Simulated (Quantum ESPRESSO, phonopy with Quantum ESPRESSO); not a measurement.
# BeS (F-43m): a volume series of phonon spectra, part 6 of 9

Which modes of BeS drive its thermal expansion?

What experiment has found for this phase:
- heat capacity C_P per formula unit 34.2 J/mol/K and bulk modulus 105 GPa near room temperature (given in “High-Throughput Prediction of Finite-Temperature Properties using the Quasi-Harmonic Approximation”, 2016, arXiv:1603.06924)

Quantum ESPRESSO 7.5; DFT PBE+D3(BJ), scalar-relativistic, plane waves, GBRV ultrasoft pseudopotentials.

So far. Step 6 (Born charges and dielectric tensor): The Born charges sum to zero within 0.0021 e; the rest is removed before use. Acoustic frequencies in this log differ from zero by the error of the sum rule, which ph.x does not impose. Step 7 (Forces on a displaced cell): At this level the gap is 3.04 eV on the k-mesh of the self-consistent run, which can miss the band edges.

The database entry behind the starting cell differs from later determinations by our own check (0.1 to 0.3 % short, probably kX units), so it need not match the best structure at ambient conditions.

### 9. Lattice dynamics at this volume, V/V0 1

This step: DFT PBE+D3(BJ), scalar-relativistic, plane waves, GBRV ultrasoft pseudopotentials (phonopy with Quantum ESPRESSO 4.10.0 / 7.5).

The job ended after 65 s (8 threads of Arm Neoverse V1, shared host).

This step gave:

- point group: -43m
- highest frequency: 681.9 cm⁻¹
- Debye temperature from the second moment: 848 K
- lowest frequency on the path: 0 cm⁻¹
- zero-point energy: 0.1552 eV/cell
- Γ frequencies: 0, 0, 0, 589.4, 589.4, 589.4 cm⁻¹ (negative: imaginary)

Phonopy, LO-TO term from ph.x's tensors. Phonon branches along the path, in cm⁻¹:

| point | branch 1 | branch 2 | branch 3 | branch 4 | branch 5 | branch 6 |
| --- | --- | --- | --- | --- | --- | --- |
| Γ | 0 | 0 | 0 | 589 | 589 | 682 |
| halfway | 157 | 157 | 268 | 565 | 565 | 679 |
| X | 232 | 232 | 384 | 538 | 538 | 675 |
| halfway | 228 | 254 | 376 | 541 | 544 | 664 |
| U | 215 | 293 | 358 | 550 | 561 | 637 |
| jump to K | 215 | 293 | 358 | 550 | 561 | 637 |
| halfway | 131 | 197 | 275 | 577 | 580 | 648 |
| Γ | 0 | 0 | 0 | 589 | 589 | 682 |
| halfway | 114 | 114 | 261 | 581 | 581 | 660 |
| L | 163 | 163 | 381 | 571 | 571 | 630 |
| halfway | 196 | 251 | 363 | 559 | 585 | 615 |
| W | 266 | 269 | 351 | 544 | 588 | 614 |
| halfway | 248 | 249 | 370 | 541 | 554 | 653 |
| X | 232 | 232 | 384 | 538 | 538 | 675 |

The phonon branches as a text plot (rows in cm⁻¹):

```
    668 |****************        ************                 ***
    639 |                **   ***            *******        **
    611 |                  ***                      ********
    582 |*****             **********************************
    554 |     *******  *******                       ***********
    526 |            **                                       ***
    497 |
    469 |
    440 |
    412 |
    384 |          ******                       ******       ****
    355 |         *      ***                   *      *******
    327 |       **          **
    298 |                ***  **             **
    270 |     **        *   **  *           *          ******
    242 |            ***      **                      * **   ****
    213 |    *    ***   ****     **        *         * *
    185 |       **          **  *                 *****
    156 |  ** **              ** ****          *****
    128 |    *                  *        ** ***
     99 |                        ****      *
     71 | ***                      ***  ***
     43 | *                          *  *
     14 |*                            **
         Γ           X  U|K            Γ         L        W     X
```

Harmonic. Thermo, by row:

| T (K) | F_vib (meV/atom) | S (J/mol-atom/K) | C_V (J/mol-atom/K) |
| --- | --- | --- | --- |
| 0 | 77.63 | 0 | 0 |
| 50 | 77.57 | 0.431 | 1.328 |
| 100 | 76.85 | 2.605 | 5.498 |
| 150 | 74.74 | 5.603 | 9.492 |
| 200 | 71 | 8.822 | 12.95 |
| 250 | 65.6 | 12.02 | 15.66 |
| 300 | 58.58 | 15.06 | 17.69 |
| 350 | 50.02 | 17.91 | 19.19 |
| 400 | 40.05 | 20.55 | 20.3 |
| 450 | 28.76 | 22.99 | 21.13 |
| 500 | 16.26 | 25.25 | 21.77 |
| 550 | 2.62 | 27.35 | 22.27 |
| 600 | -12.06 | 29.3 | 22.66 |
| 650 | -27.72 | 31.13 | 22.97 |
| 700 | -44.3 | 32.84 | 23.22 |
| 750 | -61.74 | 34.45 | 23.43 |
| 800 | -79.99 | 35.97 | 23.61 |
| 850 | -99.01 | 37.4 | 23.75 |
| 900 | -118.8 | 38.77 | 23.88 |
| 950 | -139.2 | 40.06 | 23.98 |
| 1000 | -160.2 | 41.29 | 24.07 |

The modes has structure finer than the step of the table below, so its rows give means over 25 cm⁻¹, whole bins alone (the curve runs from -10 to 712 cm⁻¹). Peaks (cm⁻¹: height): Be 576.0: 0.0482, 625.9: 0.0168; S 217.1: 0.0131, 353.4: 0.0222, 576.0: 0.0105.

Phonopy on the run's constants, 21x21x21 mesh, Gaussian sigma 5.2 cm⁻¹. The modes by wavenumber; means over each step; values in 1/cm⁻¹/cell:

| wavenumber (cm⁻¹) | Be | S |
| --- | --- | --- |
| 25 | 3.2e-5 | 1.2e-4 |
| 50 | 1.3e-4 | 4.8e-4 |
| 75 | 3.0e-4 | 0.00107 |
| 100 | 5.8e-4 | 0.00212 |
| 125 | 9.9e-4 | 0.00373 |
| 150 | 0.00178 | 0.00688 |
| 175 | 0.00288 | 0.0115 |
| 200 | 0.00300 | 0.0123 |
| 225 | 0.00284 | 0.0124 |
| 250 | 0.00182 | 0.00923 |
| 275 | 0.00147 | 0.00876 |
| 300 | 6.7e-4 | 0.00468 |
| 325 | 5.0e-4 | 0.00530 |
| 350 | 6.0e-4 | 0.0168 |
| 375 | 1.3e-4 | 0.00686 |
| 400 | 4.4e-7 | 8.6e-5 |
| 425 | 0 | 0 |
| 450 | 0 | 0 |
| 475 | 0 | 0 |
| 500 | 0 | 0 |
| 525 | 0.00105 | 2.7e-4 |
| 550 | 0.0214 | 0.00526 |
| 575 | 0.0388 | 0.00834 |
| 600 | 0.00630 | 8.7e-4 |
| 625 | 0.0152 | 9.9e-4 |
| 650 | 0.0123 | 0.00103 |
| 675 | 0.00710 | 9.4e-4 |

No LO-TO term. The modes at Γ (shares of kinetic energy by element, %):

| mode | frequency (cm⁻¹) | symmetry | Be % | S % |
| --- | --- | --- | --- | --- |
| 1 | 0.0 | T2 | 22 | 78 |
| 2 | 0.0 | T2 | 22 | 78 |
| 3 | 0.0 | T2 | 22 | 78 |
| 4 | 589.4 | T2 | 78 | 22 |
| 5 | 589.4 | T2 | 78 | 22 |
| 6 | 589.4 | T2 | 78 | 22 |

Displacements in mode 6 (589.4 cm⁻¹), the largest set to 1:
```
Be1  0.00  1.00 -0.11
S2   0.00 -0.28  0.03
```

No mode is imaginary beyond numerical noise along the path.

The time given is that of the 2 pw.x runs on displaced cells behind this step.

### 10. Ground state at this cell, V/V0 1.015

A tight ground state at this cell gives the energy of this member; its pressure is the stress at this cutoff, which can carry an offset from the finite basis.

This step: DFT PBE+D3(BJ), scalar-relativistic, plane waves, GBRV ultrasoft pseudopotentials (Quantum ESPRESSO 7.5).

System of this step: BeS. It takes space group F-43m (No. 216, cubic). The conventional cell has a = 4.841 Å, b = 4.841 Å, c = 4.841 Å, α = 90.00°, β = 90.00°, γ = 90.00°. Be has 4 S at 2.10 Å nearest. Nearest to S lie 4 Be at 2.10 Å. Farther neighbours and most contacts between anions are not listed.

File scf.in:

```
 &control
    calculation='scf',
    prefix='x',
    outdir='./tmp',
    pseudo_dir='./pseudo',
    tprnfor=.true.,
    tstress=.true.,
 /
 &system
    ibrav=0,
    nat=2,
    ntyp=2,
    ecutwfc=45.0,
    ecutrho=270.0,
    occupations='fixed',
    nbnd=7,
    vdw_corr='grimme-d3',
    dftd3_version=4,
    dftd3_threebody=.false.,
 /
 &electrons
    conv_thr=1.0d-12,
    mixing_beta=0.7,
    electron_maxstep=100,
 /
ATOMIC_SPECIES
 Be      9.0122  Be.upf
 S      32.0600  S.upf
CELL_PARAMETERS angstrom
     0.000000000    2.420606881    2.420606881
     2.420606881    0.000000000    2.420606881
     2.420606881    2.420606881    0.000000000
ATOMIC_POSITIONS crystal
 Be     0.000000000   0.000000000   0.000000000
 S      0.250000000   0.250000000   0.250000000
K_POINTS automatic
 8 8 8 0 0 0
```

Command:

```sh
$ OMP_NUM_THREADS=1 mpirun -n 8 pw.x -nk 8 -in scf.in > scf.out
```

The program printed:

```text
[banner, memory and clock lines left out]
Program PWSCF v.7.5

     Message from routine setup:
     using ibrav=0 with symmetry is DISCOURAGED, use correct ibrav instead

     G-vector sticks info

     bravais-lattice index     =            0
     lattice parameter (alat)  =       6.4690  a.u.
     unit-cell volume          =     191.4253 (a.u.)^3
     number of atoms/cell      =            2
     number of atomic types    =            2
     number of electrons       =        10.00
[...]
atom    2 type  2   force =     0.00000000    0.00000000    0.00000000

     Total force =     0.000000     Total SCF correction =     0.000000

     Computing stress (Cartesian axis) and pressure

          total   stress  (Ry/bohr**3)                   (kbar)     P=      -14.55
  -0.00009889   0.00000000  -0.00000000          -14.55        0.00       -0.00
   0.00000000  -0.00009889  -0.00000000            0.00      -14.55       -0.00
  -0.00000000  -0.00000000  -0.00009889           -0.00       -0.00      -14.55

     XML data file, charge density, pseudopotentials, collected wavefunctions
[key lines of the parts left out:]
!    total energy              =     -52.54629909 Ry
convergence has been achieved in  12 iterations
```

The job ended after 2.4 s (8 MPI ranks).

At this level the gap is 3.10 eV on the k-mesh of the self-consistent run, which can miss the band edges.

### 11. Ph1.015 field d3hess

File d3hess.in:

```
 &input
    prefix='x',
    outdir='./tmp',
    step=0.001,
 /
```

Command:

```sh
$ d3hess.x -in d3hess.in > d3hess.out
```

The program printed:

```text
[banner, memory and clock lines left out]
Program d3hess v.7.5

     ./tmp/x.save/

     IMPORTANT: XC functional enforced from input :
     Exchange-correlation= PBE
                           (   1   4   3   4   0   0   0)
     Any further DFT definition will be discarded
     Please, verify this is what you really want

     G-vector sticks info

     Differentiation step:           0.001000000000
     DFT-D3 version:    4
     DFT-D3 threebody: F
     Using a general (and memory consuming) algorithm for any q

 |G(force)| =   1.0540575859024822E-002  supercell gradient
[...]
|H(unit cell)| =   2.3371491571187728E-007
[...]
|H(unit cell)| =   2.3371491571085954E-007
     Displacement step:    2   3  -1

 |G(force)| =   1.0541193857231517E-002  supercell gradient
 |G(force)| =   1.1336679711506224E-007  supercell gradient for atoms in the unit cell
 |G(force)| =   1.1336679711506224E-007  unit cell gradient
     Displacement step:    2   3   1

 |G(force)| =   1.0540177266838055E-002  supercell gradient
 |G(force)| =   1.2730468717573032E-007  supercell gradient for atoms in the unit cell
 |G(force)| =   1.2730468717573032E-007  unit cell gradient
 |H(unit cell)| =   2.3371491571170671E-007

     Writing Hessian on file: ./tmp/x.hess
```

The job ended after 2.1 s (1 thread).

### 12. Born charges and dielectric tensor

In a polar crystal the Born charges and ε∞ give the long-range dipole term that a finite supercell misses. They are those of this k-mesh and were not tested on a denser one; where the gap is small they converge slowly, and the LO modes with them.

File ph.in:

```
phonons
 &inputph
    prefix='x',
    outdir='./tmp',
    fildyn='x.dyn',
    tr2_ph=1.0d-18,
    epsil=.true.,
 /
0.000000000 0.000000000 0.000000000
```

scf.in is that of step 10.

Command:

```sh
$ OMP_NUM_THREADS=1 mpirun -n 8 ph.x -nk 8 -in ph.in > ph.out
```

The program printed:

```text
[banner, memory and clock lines left out]
Program PHONON v.7.5

     ./tmp/x.save/

     IMPORTANT: XC functional enforced from input :
     Exchange-correlation= PBE
                           (   1   4   3   4   0   0   0)
     Any further DFT definition will be discarded
     Please, verify this is what you really want

     G-vector sticks info

     Reading collected, re-writing distributed wavefunctions in ./tmp/

     Number and degeneracy of irreps per q-point
       N         xq(1)         xq(2)         xq(3)   N irreps
[...]
freq (    1) =      -0.478152 [THz] =     -15.949425 [cm-1]
     freq (    2) =      -0.478152 [THz] =     -15.949425 [cm-1]
     freq (    3) =      -0.478152 [THz] =     -15.949425 [cm-1]
     freq (    4) =      17.267488 [THz] =     575.981393 [cm-1]
     freq (    5) =      17.267488 [THz] =     575.981393 [cm-1]
     freq (    6) =      17.267488 [THz] =     575.981393 [cm-1]
 **************************************************************************

     Mode symmetry, T_d (-43m)  point group:

     freq (   1-   3) =        -15.9  [cm-1]   --> T_2  G_15 P_4   I+R
     freq (   4-   6) =        576.0  [cm-1]   --> T_2  G_15 P_4   I+R
```

Elapsed: 24 s, on 8 MPI ranks; 3.2 min of CPU time.

The Born charges sum to zero within 0.0023 e; the rest is removed before use. Acoustic frequencies in this log differ from zero by the error of the sum rule, which ph.x does not impose.

### 13. Forces on a displaced cell

One atom (for the harmonic constants) or a pair of atoms (for the cubic ones) is moved by a few hundredths of an ångström; the forces on all atoms give a column of force constants. The threshold is tight because the forces are small.

System of this step: BeS. Symmetry: Cm, No. 8, monoclinic system. Conventional cell: a = 11.859 Å, b = 6.847 Å, c = 6.847 Å, α = 90.00°, β = 125.26°, γ = 90.00°. Be has 4 S at 2.08 to 2.11 Å nearest. Be has 4 S at 2.10 Å nearest. Nearest to Be lie 4 S at 2.10 Å. Be has 4 S at 2.10 Å nearest. Farther neighbours and most contacts between anions are not listed.

File disp-00001.in:

```
 &control
    calculation='scf',
    prefix='x',
    outdir='./tmp',
    pseudo_dir='./pseudo',
    tprnfor=.true.,
    disk_io='none',
 /
 &system
    ibrav=0,
    nat=16,
    ntyp=2,
    ecutwfc=45.0,
    ecutrho=270.0,
    occupations='fixed',
    nbnd=42,
    vdw_corr='grimme-d3',
    dftd3_version=4,
    dftd3_threebody=.false.,
 /
 &electrons
    conv_thr=1.0d-11,
    mixing_beta=0.7,
    electron_maxstep=100,
 /
ATOMIC_SPECIES
 Be      9.0122  Be.upf
 S      32.0600  S.upf
CELL_PARAMETERS angstrom
     0.000000000    4.841213761    4.841213761
     4.841213761    0.000000000    4.841213761
     4.841213761    4.841213761    0.000000000
ATOMIC_POSITIONS crystal
 Be     0.002921196   0.000000000   0.000000000
 Be     0.500000000   0.000000000   0.000000000
 Be     0.000000000   0.500000000   0.000000000
 Be     0.500000000   0.500000000   0.000000000
 Be     0.000000000   0.000000000   0.500000000
 Be     0.500000000   0.000000000   0.500000000
 Be     0.000000000   0.500000000   0.500000000
 Be     0.500000000   0.500000000   0.500000000
 S      0.125000000   0.125000000   0.125000000
 S      0.625000000   0.125000000   0.125000000
 S      0.125000000   0.625000000   0.125000000
 S      0.625000000   0.625000000   0.125000000
 S      0.125000000   0.125000000   0.625000000
 S      0.625000000   0.125000000   0.625000000
 S      0.125000000   0.625000000   0.625000000
 S      0.625000000   0.625000000   0.625000000
K_POINTS automatic
 3 3 3 0 0 0
```

Command:

```sh
$ OMP_NUM_THREADS=1 mpirun -n 4 pw.x -nk 4 -in disp-00001.in > disp-00001.out
```

The program printed:

```text
[banner, memory and clock lines left out]
Program PWSCF v.7.5

     Message from routine setup:
     using ibrav=0 with symmetry is DISCOURAGED, use correct ibrav instead

     G-vector sticks info

     bravais-lattice index     =            0
     lattice parameter (alat)  =      12.9380  a.u.
     unit-cell volume          =    1531.4026 (a.u.)^3
     number of atoms/cell      =           16
     number of atomic types    =            2
     number of electrons       =        80.00
[...]
atom    1 type  1   force =    -0.00023527   -0.00534769   -0.00534769
     atom    2 type  1   force =     0.00000426    0.00080531    0.00080531
     atom    3 type  1   force =     0.00038908   -0.00055458    0.00041902
[...]
atom   15 type  2   force =    -0.00001657   -0.00000640   -0.00000640
     atom   16 type  2   force =     0.00001728   -0.00000630   -0.00000630

     Total force =     0.009033     Total SCF correction =     0.000001
     Message from routine punch:
     Nothing written, as per user request (disk_io='none')
[key lines of the parts left out:]
!    total energy              =    -420.36866185 Ry
convergence has been achieved in  14 iterations
```

Elapsed: 66 s, on 4 MPI ranks; 4.4 min of CPU time.

### 14. Phonons, V/V0 1.015

This step: DFT PBE+D3(BJ), scalar-relativistic, plane waves, GBRV ultrasoft pseudopotentials (phonopy with Quantum ESPRESSO 4.10.0 / 7.5).

Elapsed: 66 s, on 8 threads; 8.4 min of CPU time.

Phonopy, LO-TO term from ph.x's tensors. Phonon branches along the path, in cm⁻¹:

| point | branch 1 | branch 2 | branch 3 | branch 4 | branch 5 | branch 6 |
| --- | --- | --- | --- | --- | --- | --- |
| Γ | 0 | 0 | 0 | 577 | 577 | 672 |
| halfway | 157 | 157 | 264 | 552 | 552 | 670 |
| X | 233 | 233 | 378 | 523 | 523 | 665 |
| halfway | 228 | 254 | 370 | 526 | 530 | 654 |
| U | 216 | 292 | 352 | 535 | 548 | 626 |
| jump to K | 216 | 292 | 352 | 535 | 548 | 626 |
| halfway | 132 | 196 | 271 | 564 | 567 | 638 |
| Γ | 0 | 0 | 0 | 577 | 577 | 672 |
| halfway | 115 | 115 | 257 | 568 | 568 | 650 |
| L | 164 | 164 | 376 | 558 | 558 | 619 |
| halfway | 196 | 250 | 358 | 545 | 573 | 603 |
| W | 266 | 269 | 345 | 529 | 577 | 601 |
| halfway | 249 | 250 | 364 | 526 | 540 | 643 |
| X | 233 | 233 | 378 | 523 | 523 | 665 |

The phonon branches as a text plot (rows in cm⁻¹):

```
    658 |****************        ************                 ***
    630 |                **   ***            *******        **
    602 |                  ***                      ********
    574 |*****             *********************    ********
    546 |     ****      ******                  *********   ***
    518 |         *******                                ********
    490 |
    462 |
    434 |
    406 |
    378 |          ******                       ******        ***
    350 |         *      ***                   *      ********
    322 |       **          ****
    294 |                ***                 **         **
    266 |     **       **   **  *           *          *  ***
    238 |          ******     **                      * **   ****
    210 |    *    *      ***     **        *         ***
    182 |       **          **  *                 ****
    154 |  ** **              ** ****          *****
    126 |    *                  *        ** ***
     98 |                        ****      *
     70 | ***                      ***  ***
     42 | *                          *  *
     14 |*                            **
         Γ           X  U|K            Γ         L        W     X
```

No mode is imaginary beyond numerical noise along the path. The highest zone-centre mode (no LO–TO term) moved by -2.1 % for a volume change of +1.5 %.

The time given is that of the 2 pw.x runs on displaced cells behind this step.

### 15. Self-consistent run, V/V0 0.985

A tight ground state at this cell gives the energy of this member; its pressure is the stress at this cutoff, which can carry an offset from the finite basis.

This step: DFT PBE+D3(BJ), scalar-relativistic, plane waves, GBRV ultrasoft pseudopotentials (Quantum ESPRESSO 7.5).

System of this step: BeS. The structure is cubic, space group F-43m (No. 216). Conventional cell: a = 4.793 Å, b = 4.793 Å, c = 4.793 Å, α = 90.00°, β = 90.00°, γ = 90.00°. Nearest to Be lie 4 S at 2.08 Å. Nearest to S lie 4 Be at 2.08 Å. Farther neighbours and most contacts between anions are not listed.

scf.in, as its differences from that of step 12:

```diff
@@ -29,5 +29,5 @@
 CELL_PARAMETERS angstrom
-     0.000000000    2.420606881    2.420606881
-     2.420606881    0.000000000    2.420606881
-     2.420606881    2.420606881    0.000000000
+     0.000000000    2.396519642    2.396519642
+     2.396519642    0.000000000    2.396519642
+     2.396519642    2.396519642    0.000000000
 ATOMIC_POSITIONS crystal
```

Command:

```sh
$ OMP_NUM_THREADS=1 mpirun -n 8 pw.x -nk 8 -in scf.in > scf.out
```

The program printed:

```text
[banner, memory and clock lines left out]
Program PWSCF v.7.5

     Message from routine setup:
     using ibrav=0 with symmetry is DISCOURAGED, use correct ibrav instead

     G-vector sticks info

     bravais-lattice index     =            0
     lattice parameter (alat)  =       6.4046  a.u.
     unit-cell volume          =     185.7674 (a.u.)^3
     number of atoms/cell      =            2
     number of atomic types    =            2
     number of electrons       =        10.00
[...]
atom    2 type  2   force =     0.00000000    0.00000000    0.00000000

     Total force =     0.000000     Total SCF correction =     0.000000

     Computing stress (Cartesian axis) and pressure

          total   stress  (Ry/bohr**3)                   (kbar)     P=       15.50
   0.00010534  -0.00000000  -0.00000000           15.50       -0.00       -0.00
  -0.00000000   0.00010534   0.00000000           -0.00       15.50        0.00
   0.00000000   0.00000000   0.00010534            0.00        0.00       15.50

     XML data file, charge density, pseudopotentials, collected wavefunctions
[key lines of the parts left out:]
!    total energy              =     -52.54628477 Ry
convergence has been achieved in  12 iterations
```

Wall time 2.4 s (8 MPI ranks); 18 s of CPU time.

The run ends at a pressure of 1.55 GPa.

### 16. Ph0.985 field d3hess

d3hess.in is that of step 11.

Command:

```sh
$ d3hess.x -in d3hess.in > d3hess.out
```

The program printed:

```text
[banner, memory and clock lines left out]
Program d3hess v.7.5

     ./tmp/x.save/

     IMPORTANT: XC functional enforced from input :
     Exchange-correlation= PBE
                           (   1   4   3   4   0   0   0)
     Any further DFT definition will be discarded
     Please, verify this is what you really want

     G-vector sticks info

     Differentiation step:           0.001000000000
     DFT-D3 version:    4
     DFT-D3 threebody: F
     Using a general (and memory consuming) algorithm for any q

 |G(force)| =   1.0823198297859328E-002  supercell gradient
[...]
|H(unit cell)| =   2.5838711324255237E-007
[...]
|H(unit cell)| =   2.5838711324180862E-007
     Displacement step:    2   3  -1

 |G(force)| =   1.0823844860895146E-002  supercell gradient
 |G(force)| =   1.2526701408519630E-007  supercell gradient for atoms in the unit cell
 |G(force)| =   1.2526701408519630E-007  unit cell gradient
     Displacement step:    2   3   1

 |G(force)| =   1.0822794056182576E-002  supercell gradient
 |G(force)| =   1.4094907843555368E-007  supercell gradient for atoms in the unit cell
 |G(force)| =   1.4094907843555368E-007  unit cell gradient
 |H(unit cell)| =   2.5838711323906397E-007

     Writing Hessian on file: ./tmp/x.hess
```

Elapsed: 2.3 s, on 1 thread.

(Part 6 of 9 ends here.)

[Logs are printed without paths, hosts, clocks, repeated set-up lines and the standing remarks that a program may print on its own settings, such as how far it seeks lower states.]

[Hosts, paths, dates, database ids (printed as entryN), source tags and the programs' standing remarks are cut or masked in the printed files.]

[A step with changed settings may run another functional than the one named; its input shows which.]

[Of the runs on displaced cells, only some may be shown.]
